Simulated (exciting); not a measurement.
# S L₂,₃-edge absorption of HfSO, all-electron BSE

Aim: the S L₂,₃ absorption edge of HfSO with the electron–hole interaction treated explicitly, and what each term of the kernel does.

Calculated with exciting sodium; X-ray absorption, core-level Bethe-Salpeter equation, exchange and statically screened direct term, Tamm-Dancoff, all-electron LAPW+lo LDA.

Most raw output is cut from this account.

## Step 1: Set-up

It takes space group P4/nmm (No. 129, tetragonal). The conventional cell has a = 3.577 Å, b = 3.577 Å, c = 6.363 Å, α = 90.00°, β = 90.00°, γ = 90.00°. Nearest to Hf lie 4 O at 2.18 Å and 5 S at 2.74 to 2.77 Å. Nearest to S lie 5 Hf at 2.74 to 2.77 Å. Nearest to O lie 4 Hf at 2.18 Å. Farther neighbours and most contacts between anions are not listed.

Structure file:

```cif
data_structure
_symmetry_space_group_name_H-M 'P 1'
_symmetry_Int_Tables_number 1
_cell_length_a 3.5765
_cell_length_b 3.5765
_cell_length_c 6.3631
_cell_angle_alpha 90.000
_cell_angle_beta 90.000
_cell_angle_gamma 90.000
_cell_volume 81.39
loop_
_atom_site_label
_atom_site_type_symbol
_atom_site_fract_x
_atom_site_fract_y
_atom_site_fract_z
_atom_site_occupancy
Hf1 Hf 0.00000 0.50000 0.80352 1
Hf2 Hf 0.50000 0.00000 0.19648 1
S3 S 0.00000 0.50000 0.37260 1
S4 S 0.50000 0.00000 0.62740 1
O5 O 0.50000 0.50000 0.00000 1
O6 O 0.00000 0.00000 0.00000 1
```

Differences between curves are given as r.m.s. difference over r.m.s. height.

## Step 2: The self-consistent potential

The species files are the program's own, with muffin-tin radii set in the input.

input.xml reads:

```
<input>
  <title>HfSO</title>
  <structure speciespath="." autormt="false" epslat="1.0e-5">
    <crystal>
      <basevect>6.7586829623 0.0000000000 0.0000000000</basevect>
      <basevect>0.0000000000 6.7586829623 0.0000000000</basevect>
      <basevect>0.0000000000 0.0000000000 12.0245578754</basevect>
    </crystal>
    <species speciesfile="Hf.xml" rmt="2.240">
      <atom coord="0.0000000000 0.5000000000 0.8035180000"/>
      <atom coord="0.5000000000 0.0000000000 0.1964820000"/>
    </species>
    <species speciesfile="S.xml" rmt="2.300">
      <atom coord="0.0000000000 0.5000000000 0.3726010000"/>
      <atom coord="0.5000000000 0.0000000000 0.6273990000"/>
    </species>
    <species speciesfile="O.xml" rmt="1.760">
      <atom coord="0.5000000000 0.5000000000 0.0000000000"/>
      <atom coord="0.0000000000 0.0000000000 0.0000000000"/>
    </species>
  </structure>
  <groundstate do="fromscratch" xctype="LDA_PW" ngridk="4 4 3" rgkmax="7" gmaxvr="14" nempty="8" swidth="0.001" maxscl="100" epsengy="1e-5"/>
</input>
```

Run with:

```sh
OMP_NUM_THREADS=1 mpirun -n 4 exciting
```

Elapsed: 3.3 min, on 4 MPI ranks of Intel Xeon at 2.50GHz (Skylake/Cascade Lake), shared host.

The mesh shows a gap of 0.98 eV. Core levels (Dirac, from the valence top):

```
atom  level  energy (eV)
   S  1s1/2      -2389.8
   S  2s1/2       -203.8
   S  2p1/2       -150.3
   S  2p3/2       -149.1
```

## Step 3: A richer basis for the empty states

Each species file gets more local orbitals, built from u and its energy derivative at 0.15 Ha and u at 0.9 Ha.

input.xml is that of step 2.

SPECIES.xml, added lines reads:

```
<lo l="L">  <!-- L = 0, 1, 2, and 3 from Cs on -->
  <wf matchingOrder="0" trialEnergy="0.1500" searchE="false"/>
  <wf matchingOrder="1" trialEnergy="0.1500" searchE="false"/>
  <wf matchingOrder="0" trialEnergy="0.9000" searchE="false"/>
</lo>
```

Run with:

```sh
OMP_NUM_THREADS=1 mpirun -n 4 exciting
```

Wall time 3.3 min (4 MPI ranks).

Against the first ground state the total energy moves by -8 meV an atom and the gap by -0.01 eV.

## Step 4: Screening, kernels and BSE for S atom 3

The absorber has 5 Hf at 2.74 Å, 4 O at 2.97 Å and 4 S at 3.00 Å (13-fold, site symmetry 4mm).

Edit input.xml of step 3 so:

```diff
@@ -21,3 +21,19 @@
   </structure>
-  <groundstate do="fromscratch" xctype="LDA_PW" ngridk="4 4 3" rgkmax="7" gmaxvr="14" nempty="8" swidth="0.001" maxscl="100" epsengy="1e-5"/>
+  <groundstate do="skip" xctype="LDA_PW" ngridk="4 4 3" rgkmax="7" gmaxvr="14" nempty="8" swidth="0.001" maxscl="100" epsengy="1e-5"/>
+  <xs xstype="BSE" ngridk="4 4 2" ngridq="4 4 2" vkloff="0.097 0.273 0.493" rgkmax="7" nempty="43" gqmax="3" lmaxapwwf="5" lmaxemat="3" broad="0.01654" tevout="true">
+    <energywindow intv="5.072 6.735" points="452"/>
+    <screening screentype="full" nempty="66"/>
+    <BSE xas="true" xasspecies="2" xasatom="1" xasedge="L23" bsetype="singlet" nstlxas="1 39"/>
+    <qpointset>
+      <qpoint>0 0 0</qpoint>
+    </qpointset>
+    <plan>
+      <doonly task="xsgeneigvec"/>
+      <doonly task="writepmatxs"/>
+      <doonly task="scrgeneigvec"/>
+      <doonly task="scrwritepmat"/>
+      <doonly task="screen"/>
+      <doonly task="scrcoulint"/>
+    </plan>
+  </xs>
 </input>
```

input.xml for the exchange start (cutoff and plan only) reads:

```
  gqmax="2.5"
  <plan>
    <doonly task="exccoulint"/>
  </plan>
```

input.xml for the last start (plan only) reads:

```
  <plan>
    <doonly task="bse"/>
  </plan>
```

Run with:

```sh
OMP_NUM_THREADS=1 mpirun -n 4 exciting
OMP_NUM_THREADS=1 mpirun -n 4 exciting
OMP_NUM_THREADS=4 exciting
```

Elapsed: 56 min, on 4 MPI ranks.

Wall time by task: xsgeneigvec 37 s, writepmatxs 39 s, scrgeneigvec 25 s, scrwritepmat 24 s, screen 9.2 min, scrcoulint 9.1 min, exccoulint 25 min, bse 10 min.

The S L₂,₃ spectrum of S atom 3 (energy from the Kohn–Sham onset, core level to the lowest empty state found on the meshes used, 150.01 eV; the ground-state mesh sets it, and the shifted mesh has its lowest transition 0.49 eV above it; Im ε scaled to the maximum of the singlet run; cut below the end of the band set):

| E (eV) | isotropic | ε ⊥ c | ε ∥ c |
| --- | --- | --- | --- |
| -2.0 | 0.02 | 0.02 | 0.02 |
| -1.5 | 0.02 | 0.02 | 0.02 |
| -1.0 | 0.03 | 0.03 | 0.03 |
| -0.5 | 0.04 | 0.05 | 0.04 |
| 0.0 | 0.07 | 0.08 | 0.06 |
| 0.5 | 0.14 | 0.15 | 0.12 |
| 1.0 | 0.28 | 0.28 | 0.29 |
| 1.5 | 0.32 | 0.30 | 0.34 |
| 2.0 | 0.33 | 0.33 | 0.31 |
| 2.5 | 0.33 | 0.33 | 0.33 |
| 3.0 | 0.28 | 0.29 | 0.28 |
| 3.5 | 0.24 | 0.24 | 0.23 |
| 4.0 | 0.21 | 0.21 | 0.21 |
| 4.5 | 0.19 | 0.19 | 0.19 |
| 5.0 | 0.20 | 0.20 | 0.21 |
| 5.5 | 0.28 | 0.27 | 0.28 |
| 6.0 | 0.32 | 0.31 | 0.34 |
| 6.5 | 0.34 | 0.33 | 0.35 |
| 7.0 | 0.43 | 0.43 | 0.43 |
| 7.5 | 0.52 | 0.53 | 0.50 |
| 8.0 | 0.54 | 0.54 | 0.53 |
| 8.5 | 0.70 | 0.72 | 0.65 |
| 9.0 | 0.89 | 0.90 | 0.88 |
| 9.5 | 0.94 | 0.93 | 0.97 |
| 10.0 | 0.99 | 0.99 | 1.01 |
| 10.5 | 0.95 | 0.95 | 0.94 |
| 11.0 | 0.88 | 0.88 | 0.88 |
| 11.5 | 0.85 | 0.88 | 0.80 |
| 12.0 | 0.74 | 0.78 | 0.67 |
| 12.5 | 0.63 | 0.68 | 0.54 |
| 13.0 | 0.61 | 0.66 | 0.50 |
| 13.5 | 0.57 | 0.61 | 0.50 |
| 14.0 | 0.60 | 0.60 | 0.60 |
| 14.5 | 0.69 | 0.67 | 0.72 |
| 15.0 | 0.63 | 0.60 | 0.67 |
| 15.5 | 0.61 | 0.57 | 0.69 |
| 16.0 | 0.61 | 0.57 | 0.69 |
| 16.5 | 0.53 | 0.50 | 0.59 |
| 17.0 | 0.54 | 0.52 | 0.59 |
| 17.5 | 0.59 | 0.55 | 0.65 |
| 18.0 | 0.64 | 0.60 | 0.71 |
| 18.5 | 0.61 | 0.59 | 0.66 |
| 19.0 | 0.68 | 0.65 | 0.73 |
| 19.5 | 0.68 | 0.66 | 0.72 |
| 20.0 | 0.64 | 0.65 | 0.63 |
| 20.5 | 0.67 | 0.69 | 0.64 |
| 21.0 | 0.69 | 0.69 | 0.68 |

Maxima (height): 2.2 eV (0.34), 10.1 eV (1.00), 14.5 eV (0.69), 15.7 eV (0.62), 17.9 eV (0.64) and 19.2 eV (0.69).

The Hamiltonian has 7488 rows. The lowest groups of eigenvalues and the brightest ones, on the scale above (the program counts from the shifted mesh's onset, 0.49 eV higher). Core spinors bring spin-forbidden partners, so dark means forbidden by spin or by symmetry, and the shifted mesh splits states that symmetry would keep together:

| energy (eV) | states within 10 meV | relative strength |
| --- | --- | --- |
| 0.171 | 4 | 0.088 |
| 0.239 | 4 | 0.0020 |
| 0.914 | 4 | 1.00 |
| 0.971 | 8 | 0.29 |
| 1.050 | 8 | 0.038 |
| 1.130 | 2 | 0.56 |
| 7.288 | 4 | 0.76 |
| 7.514 | 6 | 0.68 |
| 9.296 | 4 | 0.83 |
| 9.610 | 10 | 0.71 |
| 11.608 | 6 | 0.68 |
| 14.402 | 6 | 0.82 |

## Step 5: Independent particles

Edit input.xml of step 4 so:

```diff
@@ -25,3 +25,3 @@
     <screening screentype="full" nempty="66"/>
-    <BSE xas="true" xasspecies="2" xasatom="1" xasedge="L23" bsetype="singlet" nstlxas="1 39"/>
+    <BSE xas="true" xasspecies="2" xasatom="1" xasedge="L23" bsetype="IP" nstlxas="1 39"/>
     <qpointset>
@@ -30,8 +30,3 @@
     <plan>
-      <doonly task="xsgeneigvec"/>
-      <doonly task="writepmatxs"/>
-      <doonly task="scrgeneigvec"/>
-      <doonly task="scrwritepmat"/>
-      <doonly task="screen"/>
-      <doonly task="scrcoulint"/>
+      <doonly task="bse"/>
     </plan>
```

Run with:

```sh
OMP_NUM_THREADS=4 exciting
```

Elapsed: 4.5 s, on 4 threads.

Maxima (height): 12.2 eV (0.83), 15.0 eV (0.69), 16.3 eV (0.66), 18.3 eV (0.65) and 20.0 eV (0.77); 1 lower ones aren't listed. Against the singlet run the r.m.s. difference is 31 %. Moving the earlier curve by +1.7 eV leaves 17 %. The highest maximum lies at 12.2 eV (0.83), against 10.1 eV (1.00).

## Step 6: Exchange alone

Edit input.xml of step 5 so:

```diff
@@ -25,3 +25,3 @@
     <screening screentype="full" nempty="66"/>
-    <BSE xas="true" xasspecies="2" xasatom="1" xasedge="L23" bsetype="IP" nstlxas="1 39"/>
+    <BSE xas="true" xasspecies="2" xasatom="1" xasedge="L23" bsetype="RPA" nstlxas="1 39"/>
     <qpointset>
```

Run with:

```sh
OMP_NUM_THREADS=4 exciting
```

Run time: 9 min. Hardware: 4 threads.

Maxima (height): 12.2 eV (0.80), 15.0 eV (0.67), 16.3 eV (0.65), 18.3 eV (0.64) and 20.0 eV (0.77); 1 lower ones aren't listed; the curve is highest at the end of the window. Against the independent-particle run the r.m.s. difference is 4 %.

## Step 7: Shipped basis

Changed against the first singlet run: added local orbitals (Ha) from 0.9 to none.

Edit input.xml of step 6 so:

```diff
@@ -23,5 +23,5 @@
   <xs xstype="BSE" ngridk="4 4 2" ngridq="4 4 2" vkloff="0.097 0.273 0.493" rgkmax="7" nempty="43" gqmax="3" lmaxapwwf="5" lmaxemat="3" broad="0.01654" tevout="true">
-    <energywindow intv="5.072 6.735" points="452"/>
+    <energywindow intv="5.074 6.737" points="452"/>
     <screening screentype="full" nempty="66"/>
-    <BSE xas="true" xasspecies="2" xasatom="1" xasedge="L23" bsetype="RPA" nstlxas="1 39"/>
+    <BSE xas="true" xasspecies="2" xasatom="1" xasedge="L23" bsetype="singlet" nstlxas="1 39"/>
     <qpointset>
@@ -30,3 +30,8 @@
     <plan>
-      <doonly task="bse"/>
+      <doonly task="xsgeneigvec"/>
+      <doonly task="writepmatxs"/>
+      <doonly task="scrgeneigvec"/>
+      <doonly task="scrwritepmat"/>
+      <doonly task="screen"/>
+      <doonly task="scrcoulint"/>
     </plan>
```

input.xml for the exchange start (cutoff and plan only) reads:

```
  gqmax="2.5"
  <plan>
    <doonly task="exccoulint"/>
  </plan>
```

input.xml for the last start (plan only) reads:

```
  <plan>
    <doonly task="bse"/>
  </plan>
```

Run with:

```sh
OMP_NUM_THREADS=1 mpirun -n 4 exciting
OMP_NUM_THREADS=1 mpirun -n 4 exciting
OMP_NUM_THREADS=4 exciting
```

The job ended after 62 min (4 MPI ranks).

Wall time by task: xsgeneigvec 20 s, writepmatxs 20 s, scrgeneigvec 17 s, scrwritepmat 15 s, screen 7.1 min, scrcoulint 8.4 min, exccoulint 28 min, bse 17 min.

Against the singlet run the r.m.s. difference is 27 %. The highest maximum lies at 10.3 eV (0.78), against 10.1 eV (1.00). The first bright state moves from 0.17 to 0.23 eV. The lowest bare transition of this run lies at 0.55 eV, against 0.49. The linearised basis grows poor far above its energy parameter.

```
E (eV)  first run  this run
  -2.0       0.02      0.02
  -1.0       0.03      0.03
   0.0       0.07      0.06
   1.0       0.28      0.24
   2.0       0.33      0.29
   3.0       0.28      0.25
   4.0       0.21      0.18
   5.0       0.20      0.16
   6.0       0.32      0.26
   7.0       0.43      0.33
   8.0       0.54      0.41
   9.0       0.89      0.68
  10.0       0.99      0.76
  11.0       0.88      0.69
  12.0       0.74      0.60
  13.0       0.61      0.46
  14.0       0.60      0.41
  15.0       0.63      0.47
  16.0       0.61      0.43
  17.0       0.54      0.36
  18.0       0.64      0.41
  19.0       0.68      0.42
  20.0       0.64      0.44
  21.0       0.69      0.43
```

## Step 8: The levels of theory side by side

```csv
level,curve passes 0.15 (eV),highest maximum (eV),its height
IP,1.9,12.2,0.83
RPA,1.9,12.2,0.80
singlet,0.6,10.1,1.00
```

| E (eV) | IP | RPA | singlet |
| --- | --- | --- | --- |
| -2.0 | 0.01 | 0.01 | 0.02 |
| -1.0 | 0.02 | 0.01 | 0.03 |
| 0.0 | 0.02 | 0.02 | 0.07 |
| 1.0 | 0.06 | 0.05 | 0.28 |
| 2.0 | 0.17 | 0.16 | 0.33 |
| 3.0 | 0.22 | 0.21 | 0.28 |
| 4.0 | 0.21 | 0.20 | 0.21 |
| 5.0 | 0.15 | 0.14 | 0.20 |
| 6.0 | 0.18 | 0.17 | 0.32 |
| 7.0 | 0.23 | 0.21 | 0.43 |
| 8.0 | 0.29 | 0.27 | 0.54 |
| 9.0 | 0.37 | 0.33 | 0.89 |
| 10.0 | 0.59 | 0.53 | 0.99 |
| 11.0 | 0.78 | 0.72 | 0.88 |
| 12.0 | 0.82 | 0.78 | 0.74 |
| 13.0 | 0.68 | 0.66 | 0.61 |
| 14.0 | 0.59 | 0.58 | 0.60 |
| 15.0 | 0.69 | 0.67 | 0.63 |
| 16.0 | 0.64 | 0.63 | 0.61 |
| 17.0 | 0.57 | 0.56 | 0.54 |
| 18.0 | 0.61 | 0.60 | 0.64 |
| 19.0 | 0.64 | 0.63 | 0.68 |
| 20.0 | 0.77 | 0.77 | 0.64 |
| 21.0 | 0.81 | 0.81 | 0.69 |

## Step 9: Results

```
absorber and edge   : S L₂,₃, atom 3
surroundings        : 5 Hf at 2.74 Å, 4 O at 2.97 Å and 4 S at 3.00 Å (13-fold, site symmetry 4mm)
first bright state  : 0.17 eV from the Kohn–Sham onset, on this mesh
highest maximum     : 10.1 eV
cost of the BSE run : 56 min on 4 MPI ranks of Intel Xeon at 2.50GHz (Skylake/Cascade Lake), shared host; the last task ran on as many threads
```

Is a core exciton bound? Undecided on this mesh: the first bright state (over 5 % of the brightest) lies at 0.17 eV from the Kohn–Sham onset and at -0.32 eV from the lowest bare transition of its own mesh. Changing the added local orbitals (Ha) from 0.9 to none alters the spectrum by 27 % r.m.s. Exchange alone changes the independent-particle spectrum by 4 % r.m.s. With 32 k points the binding energies are rough, and fine structure above the first lines is partly noise of the mesh. The kernel cutoff is low for a compact core orbital, so the effect of exchange is a lower bound. The zero comes from the unshifted 4×4×3 ground-state mesh; it is exact only where the band minimum lies on that mesh. The conduction states carry no spin here, so the exchange coupling to the spinor core hole is only partly held. The Kohn–Sham onset, 150 eV, is no photon energy (tabulated edge of the element: 162.5 eV): the scale needs a rigid shift. No quasiparticle correction widens the gap or stretches the bands. Vibrations and energy-dependent lifetimes are left out. The structure is a Materials Project entry, computed there, and may be a hypothetical form.

[Logs are printed without paths, hosts, clocks, repeated set-up lines and the standing remarks that a program may print on its own settings, such as how far it seeks lower states.]

[Hosts, paths, dates, database ids (printed as entryN), source tags and the programs' standing remarks are cut or masked in the printed files.]
